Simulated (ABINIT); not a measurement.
# Completion of the band sum in GW: Ca2Pb (Fm-3m), part 2 of 2

Aim: few bands, with and without a completion of the sum over empty states, for Ca2Pb (Fm-3m).

ABINIT 10.8.3.22 (patched build); LDA and many-body steps on it, plane waves. Known limits of the many-body steps: not at the basis limit; exchange with frozen shells missing; mesh may overstate the screening; no spin-orbit coupling; coarse k mesh.

So far. Step 3 (Screening, 2×2×2 mesh, 99 bands, screening to 122.5 eV): Local fields lower ε∞ by 23 %. On a Γ-centred mesh this coarse the value itself is usually too large, while a short band sum pulls it down. Step 4 (99 bands): The gap on the mesh goes from 0.67 eV to 1.22 eV, a correction of +0.55 eV.

## 6. 25 bands

This step: G0W0 on LDA, plane waves, norm-conserving pseudopotentials.

run.abi

```
acell 3*1.0 Angstrom
rprim 
  0.000000000000 3.801573480000 3.801573480000
  3.801573480000 0.000000000000 3.801573480000
  3.801573480000 3.801573480000 0.000000000000
ntypat 2
znucl 20 82
natom 3
typat 1 1 2
xred 
  0.750000000000 0.750000000000 0.750000000000
  0.250000000000 0.250000000000 0.250000000000
  0.000000000000 0.000000000000 0.000000000000
pp_dirpath "pseudos"
pseudos "Ca.upf, Pb.upf"
ecut 30
ngkpt 2 2 2
nshiftk 1
shiftk 0 0 0
kptopt 1
chksymbreak 0
istwfk *1
occopt 1
irdwfk 1
optdriver 4
nband 25
gwcalctyp 0
ecutsigx 30
symsigma 1
nkptgw 3
kptgw 
  0.5000000000 0.0000000000 0.0000000000
  0.5000000000 0.5000000000 0.0000000000
  0.0000000000 0.0000000000 0.0000000000
bdgw 
  16 20
  16 19
  15 20
ecuteps 4.5
irdscr 1
ppmodel 1
indata_prefix "in"
outdata_prefix "out"
tmpdata_prefix "tmp"
```

On the command line:

```
$ abinit run.abi > log
```

Numbers of over 12 decimals in the logs are rounded to 6 here.

Output:

```text
.Version 10.8.3.22 of ABINIT. v10.8.2 released Aug 2026.

 Symmetries : space group Fm -3 m (#225); Bravais cF (face-center cubic)
[... echo of the input left out ...]
== DATASET  1 ==================================================================
-   mpi_nproc: 1, omp_nthreads: -1 (-1 if OMP is not activated)

--- !DatasetInfo
iteration_state: {dtset: 1, }
dimensions: {natom: 3, nkpt: 3, mband: 25, nsppol: 1, nspinor: 1, nspden: 1, mpw: 5817, }
cutoff_energies: {ecut:  30.0, pawecutdg:  -1.0, }
electrons: {nelect:   3.40000000E+01, charge:   0.00000000E+00, occopt:   1.00000000E+00, tsmear:   1.00000000E-02, }

 SIGMA: Calculation of the GW corrections

 Based on a program developped by R.W. Godby, V. Olevano, G. Onida, and L. Reining.
 Incorporated in ABINIT by V. Olevano, G.-M. Rignanese, and M. Torrent.
.Using double precision arithmetic ; gwpc =  8

[... cell and pseudopotentials left out ...]
--------------------------------------------------------------------------------

 ==== K-mesh for the wavefunctions ====
 Number of points in the irreducible wedge :     3
[... list of points left out ...]
 Together with 48 symmetry operations and time-reversal symmetry
 yields     8 points in the full Brillouin Zone.

 ==== Q-mesh for screening function ====
 Number of points in the irreducible wedge :     3
[... list of points left out ...]
 Together with 48 symmetry operations and time-reversal symmetry
 yields     8 points in the full Brillouin Zone.

 vcoul_init : cutoff-mode = AUXILIARY_FUNCTION
 q-points for optical limit:   1
     1)      0.000010    0.000020    0.000030
 setmesh: FFT mesh size selected  =    50x   50x   50
          total number of points  =       125000

 Number of electrons calculated from density =   34.0000; Expected =   34.0000
[...]
Perturbative Calculation

--- !SelfEnergy_ee
iteration_state: {dtset: 1, }
kpoint     : [   0.500,    0.000,    0.000, ]
spin       : 1
KS_gap     :    2.080
QP_gap     :    3.340
Delta_QP_KS:    1.260
data: !SigmaeeData |
     Band     E0 <VxcDFT>   SigX SigC(E0)      Z dSigC/dE  Sig(E)    E-E0       E
       16   3.272 -10.570 -11.729   2.081   0.796  -0.256  -9.836   0.734   4.006
       17   3.272 -10.570 -11.729   2.081   0.796  -0.256  -9.836   0.734   4.006
       18   5.351  -9.165  -4.494  -2.157   0.793  -0.261  -7.171   1.994   7.346
[...]
--- !SelfEnergy_ee
iteration_state: {dtset: 1, }
kpoint     : [   0.500,    0.500,    0.000, ]
spin       : 1
KS_gap     :    0.722
QP_gap     :    1.810
Delta_QP_KS:    1.088
data: !SigmaeeData |
     Band     E0 <VxcDFT>   SigX SigC(E0)      Z dSigC/dE  Sig(E)    E-E0       E
[...]
--- !SelfEnergy_ee
iteration_state: {dtset: 1, }
kpoint     : [   0.000,    0.000,    0.000, ]
spin       : 1
KS_gap     :    1.100
QP_gap     :    1.928
Delta_QP_KS:    0.827
data: !SigmaeeData |
     Band     E0 <VxcDFT>   SigX SigC(E0)      Z dSigC/dE  Sig(E)    E-E0       E
[...]
19   5.088 -11.732  -5.682  -2.670   0.768  -0.302  -9.136   2.596   7.684
       20   5.088 -11.732  -5.682  -2.670   0.768  -0.302  -9.136   2.596   7.684

 New Fermi energy :        1.743737E-01 Ha ,    4.744950E+00 eV

 === QP Band Gaps ===
  >>>> For spin  1
   Minimum direct gap =   1.8101 [eV], located at k-point      :   0.5000  0.5000  0.0000
   Fundamental gap    =   1.4973 [eV], Top of valence bands at :   0.5000  0.0000  0.0000
                                       Bottom of conduction at :   0.5000  0.5000  0.0000

== END DATASET(S) ==============================================================
================================================================================

 -outvars: echo values of variables after computation  --------
           etotal      0.0000000000E+00
            nband          25
             nkpt           3
          spgroup         225
 [... the other variables as echoed above ...]

 Calculation completed.
```

Elapsed: 12 s, on 1 MPI rank of Arm Neoverse V1, shared host; peak memory 0.29 GiB.

This step gave:

```
G0W0 gap on the points computed              : 1.497 eV
starting gap on the mesh                     : 0.6721 eV
k of the valence top                         : 0.5, 0, 0
k of the conduction bottom                   : 0.5, 0.5, 0
Z at the valence top                         : 0.796
Z at the conduction bottom                   : 0.789
least direct G0W0 gap on the computed points : 1.81 eV
```

Against G0W0 in ABINIT (2×2×2 mesh, 99 bands, screening to 122.5 eV, Godby-Needs plasmon pole), the gap moves by +0.278 eV.

## 7. Screening, 2×2×2 mesh, 25 bands, screening to 122.5 eV

This step: RPA screening on LDA, plane waves, norm-conserving pseudopotentials.

Edit run.abi of step 6 so:

```diff
@@ -24,19 +24,10 @@
 irdwfk 1
-optdriver 4
+optdriver 3
 nband 25
-gwcalctyp 0
-ecutsigx 30
-symsigma 1
-nkptgw 3
-kptgw 
-  0.5000000000 0.0000000000 0.0000000000
-  0.5000000000 0.5000000000 0.0000000000
-  0.0000000000 0.0000000000 0.0000000000
-bdgw 
-  16 20
-  16 19
-  15 20
 ecuteps 4.5
-irdscr 1
-ppmodel 1
+inclvkb 2
+awtr 1
+symchi 1
+gwcomp 1
+gwencomp 1.5
 indata_prefix "in"
```

On the command line:

```
$ abinit run.abi > log
```

Output:

```text
.Version 10.8.3.22 of ABINIT. v10.8.2 released Aug 2026.

 Symmetries : space group Fm -3 m (#225); Bravais cF (face-center cubic)
[... echo of the input left out ...]
== DATASET  1 ==================================================================
-   mpi_nproc: 1, omp_nthreads: -1 (-1 if OMP is not activated)

--- !DatasetInfo
iteration_state: {dtset: 1, }
dimensions: {natom: 3, nkpt: 3, mband: 25, nsppol: 1, nspinor: 1, nspden: 1, mpw: 5817, }
cutoff_energies: {ecut:  30.0, pawecutdg:  -1.0, }
[...]
--------------------------------------------------------------------------------
[... chi0 elements left out ...]
 For q-point:  0.000010 0.000020 0.000030
  dielectric constant =  55.7186
  dielectric constant without local fields =  73.0887

  Average fulfillment of the sum rule on Im[epsilon] for q-point    1 :    149.06  [%]
[... wings left out ...]
  q-point number  2        q = ( 0.500000, 0.000000, 0.000000) [r.l.u.]
--------------------------------------------------------------------------------
[... chi0 elements left out ...]
  Average fulfillment of the sum rule on Im[epsilon] for q-point    2 :    178.22  [%]

 [... 1 further q-points ...]
```

The job ended after 16 s (1 MPI rank; peak memory 0.23 GiB).

Numbers from this step:

```
ε∞ with local fields, on this mesh, along the program's q direction : 55.72
the same without local fields                                       : 73.09
plasma frequency                                                    : 20.66 eV
plane waves in the screening matrix                                 : 331
```

## 8. 25 bands, completed

This step: G0W0 on LDA, plane waves, norm-conserving pseudopotentials.

Edit run.abi of step 7 so:

```diff
@@ -24,8 +24,19 @@
 irdwfk 1
-optdriver 3
+optdriver 4
 nband 25
+gwcalctyp 0
+ecutsigx 30
+symsigma 1
+nkptgw 3
+kptgw 
+  0.5000000000 0.0000000000 0.0000000000
+  0.5000000000 0.5000000000 0.0000000000
+  0.0000000000 0.0000000000 0.0000000000
+bdgw 
+  16 20
+  16 19
+  15 20
 ecuteps 4.5
-inclvkb 2
-awtr 1
-symchi 1
+irdscr 1
+ppmodel 1
 gwcomp 1
```

On the command line:

```
$ abinit run.abi > log
```

Output:

```text
.Version 10.8.3.22 of ABINIT. v10.8.2 released Aug 2026.

 Symmetries : space group Fm -3 m (#225); Bravais cF (face-center cubic)
[... echo of the input left out ...]
== DATASET  1 ==================================================================
-   mpi_nproc: 1, omp_nthreads: -1 (-1 if OMP is not activated)

--- !DatasetInfo
iteration_state: {dtset: 1, }
dimensions: {natom: 3, nkpt: 3, mband: 25, nsppol: 1, nspinor: 1, nspden: 1, mpw: 5817, }
cutoff_energies: {ecut:  30.0, pawecutdg:  -1.0, }
[...]
Minimum direct gap =   1.8107 [eV], located at k-point      :   0.5000  0.5000  0.0000
   Fundamental gap    =   1.5679 [eV], Top of valence bands at :   0.5000  0.0000  0.0000
                                       Bottom of conduction at :   0.5000  0.5000  0.0000

== END DATASET(S) ==============================================================
================================================================================

 -outvars: echo values of variables after computation  --------
           etotal      0.0000000000E+00
            nband          25
             nkpt           3
          spgroup         225
 [... the other variables as echoed above ...]

 Calculation completed.
```

Wall time 13 s (1 MPI rank); peak memory 0.3 GiB.

This step gave:

```yaml
g0w0_gap_on_the_points_computed: 1.568 eV
starting_gap_on_the_mesh: 0.6721 eV
k_of_the_valence_top: 0.5, 0, 0
k_of_the_conduction_bottom: 0.5, 0.5, 0
least_direct_g0w0_gap_on_the_computed_points: 1.811 eV
```

Against G0W0 in ABINIT (2×2×2 mesh, 99 bands, screening to 122.5 eV, Godby-Needs plasmon pole), the gap moves by +0.349 eV.

## 9. Screening, 2×2×2 mesh, 46 bands, screening to 122.5 eV

This step: RPA screening on LDA, plane waves, norm-conserving pseudopotentials.

Edit run.abi of step 8 so:

```diff
@@ -24,21 +24,8 @@
 irdwfk 1
-optdriver 4
-nband 25
-gwcalctyp 0
-ecutsigx 30
-symsigma 1
-nkptgw 3
-kptgw 
-  0.5000000000 0.0000000000 0.0000000000
-  0.5000000000 0.5000000000 0.0000000000
-  0.0000000000 0.0000000000 0.0000000000
-bdgw 
-  16 20
-  16 19
-  15 20
+optdriver 3
+nband 46
 ecuteps 4.5
-irdscr 1
-ppmodel 1
-gwcomp 1
-gwencomp 1.5
+inclvkb 2
+awtr 1
+symchi 1
 indata_prefix "in"
```

On the command line:

```
$ abinit run.abi > log
```

Output:

```text
.Version 10.8.3.22 of ABINIT. v10.8.2 released Aug 2026.

 Symmetries : space group Fm -3 m (#225); Bravais cF (face-center cubic)
[... echo of the input left out ...]
== DATASET  1 ==================================================================
-   mpi_nproc: 1, omp_nthreads: -1 (-1 if OMP is not activated)

--- !DatasetInfo
iteration_state: {dtset: 1, }
dimensions: {natom: 3, nkpt: 3, mband: 46, nsppol: 1, nspinor: 1, nspden: 1, mpw: 5817, }
cutoff_energies: {ecut:  30.0, pawecutdg:  -1.0, }
[...]
--------------------------------------------------------------------------------
[... chi0 elements left out ...]
 For q-point:  0.000010 0.000020 0.000030
  dielectric constant =  56.4159
  dielectric constant without local fields =  74.2908

  Average fulfillment of the sum rule on Im[epsilon] for q-point    1 :     35.32  [%]
[... wings left out ...]
  q-point number  2        q = ( 0.500000, 0.000000, 0.000000) [r.l.u.]
--------------------------------------------------------------------------------
[... chi0 elements left out ...]
  Average fulfillment of the sum rule on Im[epsilon] for q-point    2 :     45.70  [%]

 [... 1 further q-points ...]
```

Elapsed: 11 s, on 1 MPI rank; peak memory 0.24 GiB.

This step gave:

| Quantity | Value |
| --- | --- |
| ε∞ with local fields, on this mesh, along the program's q direction | 56.42 |
| the same without local fields | 74.29 |
| plasma frequency | 20.66 eV |
| plane waves in the screening matrix | 331 |

## 10. 46 bands

This step: G0W0 on LDA, plane waves, norm-conserving pseudopotentials.

Edit run.abi of step 9 so:

```diff
@@ -24,8 +24,19 @@
 irdwfk 1
-optdriver 3
+optdriver 4
 nband 46
+gwcalctyp 0
+ecutsigx 30
+symsigma 1
+nkptgw 3
+kptgw 
+  0.5000000000 0.0000000000 0.0000000000
+  0.5000000000 0.5000000000 0.0000000000
+  0.0000000000 0.0000000000 0.0000000000
+bdgw 
+  16 20
+  16 19
+  15 20
 ecuteps 4.5
-inclvkb 2
-awtr 1
-symchi 1
+irdscr 1
+ppmodel 1
 indata_prefix "in"
```

On the command line:

```
$ abinit run.abi > log
```

Output:

```text
.Version 10.8.3.22 of ABINIT. v10.8.2 released Aug 2026.

 Symmetries : space group Fm -3 m (#225); Bravais cF (face-center cubic)
[... echo of the input left out ...]
== DATASET  1 ==================================================================
-   mpi_nproc: 1, omp_nthreads: -1 (-1 if OMP is not activated)

--- !DatasetInfo
iteration_state: {dtset: 1, }
dimensions: {natom: 3, nkpt: 3, mband: 46, nsppol: 1, nspinor: 1, nspden: 1, mpw: 5817, }
cutoff_energies: {ecut:  30.0, pawecutdg:  -1.0, }
[...]
Minimum direct gap =   1.4034 [eV], located at k-point      :   0.5000  0.5000  0.0000
   Fundamental gap    =   1.0991 [eV], Top of valence bands at :   0.5000  0.0000  0.0000
                                       Bottom of conduction at :   0.5000  0.5000  0.0000

== END DATASET(S) ==============================================================
================================================================================

 -outvars: echo values of variables after computation  --------
           etotal      0.0000000000E+00
            nband          46
             nkpt           3
          spgroup         225
 [... the other variables as echoed above ...]

 Calculation completed.
```

Elapsed: 18 s, on 1 MPI rank; peak memory 0.3 GiB.

This step gave:

```
G0W0 gap on the points computed              : 1.099 eV
starting gap on the mesh                     : 0.6721 eV
k of the valence top                         : 0.5, 0, 0
k of the conduction bottom                   : 0.5, 0.5, 0
least direct G0W0 gap on the computed points : 1.404 eV
```

Against G0W0 in ABINIT (2×2×2 mesh, 99 bands, screening to 122.5 eV, Godby-Needs plasmon pole), the gap moves by −0.120 eV.

## 11. Screening, 2×2×2 mesh, 46 bands, screening to 122.5 eV

This step: RPA screening on LDA, plane waves, norm-conserving pseudopotentials.

Edit run.abi of step 10 so:

```diff
@@ -24,19 +24,10 @@
 irdwfk 1
-optdriver 4
+optdriver 3
 nband 46
-gwcalctyp 0
-ecutsigx 30
-symsigma 1
-nkptgw 3
-kptgw 
-  0.5000000000 0.0000000000 0.0000000000
-  0.5000000000 0.5000000000 0.0000000000
-  0.0000000000 0.0000000000 0.0000000000
-bdgw 
-  16 20
-  16 19
-  15 20
 ecuteps 4.5
-irdscr 1
-ppmodel 1
+inclvkb 2
+awtr 1
+symchi 1
+gwcomp 1
+gwencomp 1.5
 indata_prefix "in"
```

On the command line:

```
$ abinit run.abi > log
```

Output:

```text
.Version 10.8.3.22 of ABINIT. v10.8.2 released Aug 2026.

 Symmetries : space group Fm -3 m (#225); Bravais cF (face-center cubic)
[... echo of the input left out ...]
== DATASET  1 ==================================================================
-   mpi_nproc: 1, omp_nthreads: -1 (-1 if OMP is not activated)

--- !DatasetInfo
iteration_state: {dtset: 1, }
dimensions: {natom: 3, nkpt: 3, mband: 46, nsppol: 1, nspinor: 1, nspden: 1, mpw: 5817, }
cutoff_energies: {ecut:  30.0, pawecutdg:  -1.0, }
[...]
--------------------------------------------------------------------------------
[... chi0 elements left out ...]
 For q-point:  0.000010 0.000020 0.000030
  dielectric constant =  56.8486
  dielectric constant without local fields =  74.2908

  Average fulfillment of the sum rule on Im[epsilon] for q-point    1 :    133.81  [%]
[... wings left out ...]
  q-point number  2        q = ( 0.500000, 0.000000, 0.000000) [r.l.u.]
--------------------------------------------------------------------------------
[... chi0 elements left out ...]
  Average fulfillment of the sum rule on Im[epsilon] for q-point    2 :    137.61  [%]

 [... 1 further q-points ...]
```

Wall time 22 s (1 MPI rank); peak memory 0.26 GiB.

Numbers from this step:

* ε∞ with local fields, on this mesh, along the program's q direction: 56.85
* the same without local fields: 74.29
* plasma frequency: 20.66 eV
* plane waves in the screening matrix: 331

## 12. 46 bands, completed

This step: G0W0 on LDA, plane waves, norm-conserving pseudopotentials.

Edit run.abi of step 11 so:

```diff
@@ -24,8 +24,19 @@
 irdwfk 1
-optdriver 3
+optdriver 4
 nband 46
+gwcalctyp 0
+ecutsigx 30
+symsigma 1
+nkptgw 3
+kptgw 
+  0.5000000000 0.0000000000 0.0000000000
+  0.5000000000 0.5000000000 0.0000000000
+  0.0000000000 0.0000000000 0.0000000000
+bdgw 
+  16 20
+  16 19
+  15 20
 ecuteps 4.5
-inclvkb 2
-awtr 1
-symchi 1
+irdscr 1
+ppmodel 1
 gwcomp 1
```

On the command line:

```
$ abinit run.abi > log
```

Output:

```text
.Version 10.8.3.22 of ABINIT. v10.8.2 released Aug 2026.

 Symmetries : space group Fm -3 m (#225); Bravais cF (face-center cubic)
[... echo of the input left out ...]
== DATASET  1 ==================================================================
-   mpi_nproc: 1, omp_nthreads: -1 (-1 if OMP is not activated)

--- !DatasetInfo
iteration_state: {dtset: 1, }
dimensions: {natom: 3, nkpt: 3, mband: 46, nsppol: 1, nspinor: 1, nspden: 1, mpw: 5817, }
cutoff_energies: {ecut:  30.0, pawecutdg:  -1.0, }
[...]
Minimum direct gap =   1.5159 [eV], located at k-point      :   0.5000  0.5000  0.0000
   Fundamental gap    =   1.2804 [eV], Top of valence bands at :   0.5000  0.0000  0.0000
                                       Bottom of conduction at :   0.5000  0.5000  0.0000

== END DATASET(S) ==============================================================
================================================================================

 -outvars: echo values of variables after computation  --------
           etotal      0.0000000000E+00
            nband          46
             nkpt           3
          spgroup         225
 [... the other variables as echoed above ...]

 Calculation completed.
```

Wall time 20 s (1 MPI rank); peak memory 0.3 GiB.

Numbers from this step:

| Quantity | Value |
| --- | --- |
| G0W0 gap on the points computed | 1.280 eV |
| starting gap on the mesh | 0.6721 eV |
| k of the valence top | 0.5, 0, 0 |
| k of the conduction bottom | 0.5, 0.5, 0 |
| least direct G0W0 gap on the computed points | 1.516 eV |

Against G0W0 in ABINIT (2×2×2 mesh, 99 bands, screening to 122.5 eV, Godby-Needs plasmon pole), the gap moves by +0.061 eV.

## 13. The runs together

Times are wall times on 1 MPI rank of Arm Neoverse V1, shared host, good to a factor of about two. A run's time includes the screening step that it read.

```
                run   mesh  bands  screening cutoff (eV)  DFT gap (eV)  gap on the mesh (eV)  direct (eV)  ε∞ used  time
           99 bands  2×2×2     99                  122.5         0.672                 1.219        1.473    56.93  59 s
           25 bands  2×2×2     25                  122.5         0.672                 1.497        1.810    54.35  17 s
25 bands, completed  2×2×2     25                  122.5         0.672                 1.568        1.811    55.72  29 s
           46 bands  2×2×2     46                  122.5         0.672                 1.099        1.404    56.42  29 s
46 bands, completed  2×2×2     46                  122.5         0.672                 1.280        1.516    56.85  42 s
```

## 14. Outcome

```
99 bands            : 1.219 eV
25 bands            : 1.497 eV
25 bands, completed : 1.568 eV
46 bands            : 1.099 eV
46 bands, completed : 1.280 eV
```

In words: 25 bands: +0.278 eV against 99 bands. 25 bands, completed: +0.349 eV against 99 bands. 46 bands: −0.120 eV against 99 bands. 46 bands, completed: +0.061 eV against 99 bands. The row with most bands is itself short of the limit, so it is no exact reference, and agreement of a truncated run with it can be a cancellation between the edges. The 2×2×2 mesh is coarse for this cell, which bears on the long-range parts of exchange and screening. Where an edge is built on 6p states of lead, bismuth or thallium, scalar-relativistic gaps usually stand too wide, by a few tenths to over one eV. The norm-conserving file of at least one element keeps a d shell over frozen s and p shells of the same row. Exchange with those shells is missing from the self-energy, an error of 0.3 to 0.9 eV in cases checked, whose sign depends on which edge lies on those atoms. The RPA ε∞ on this mesh reaches over 25; with a narrow direct gap a coarse mesh can overstate it, and the correction is then too small. The many-body steps are scalar-relativistic: spin-orbit coupling is not in them.

[Paths, hosts, dates, memory and timing lines, banners, echoed tables and standing remarks are left out of the program output.]

[Logs are printed without paths, hosts, clocks, repeated set-up lines and the standing remarks that a program may print on its own settings, such as how far it seeks lower states.]

[Runs of the session that timed out or met a known fault of the program may be left out.]

[Hosts, paths, dates, database ids (printed as entryN), source tags and the programs' standing remarks are cut or masked in the printed files.]

[G0W0 gaps are taken among the corrected bands and points alone; a level outside them can change the order at an edge.]

[Where the unnamed code stands beside ABINIT at settings called matched, ABINIT's density can come from a denser mesh and the files from another edition; pairs whose starting gaps differed by over 0.03 eV were left out, so agreement reads better than it is.]
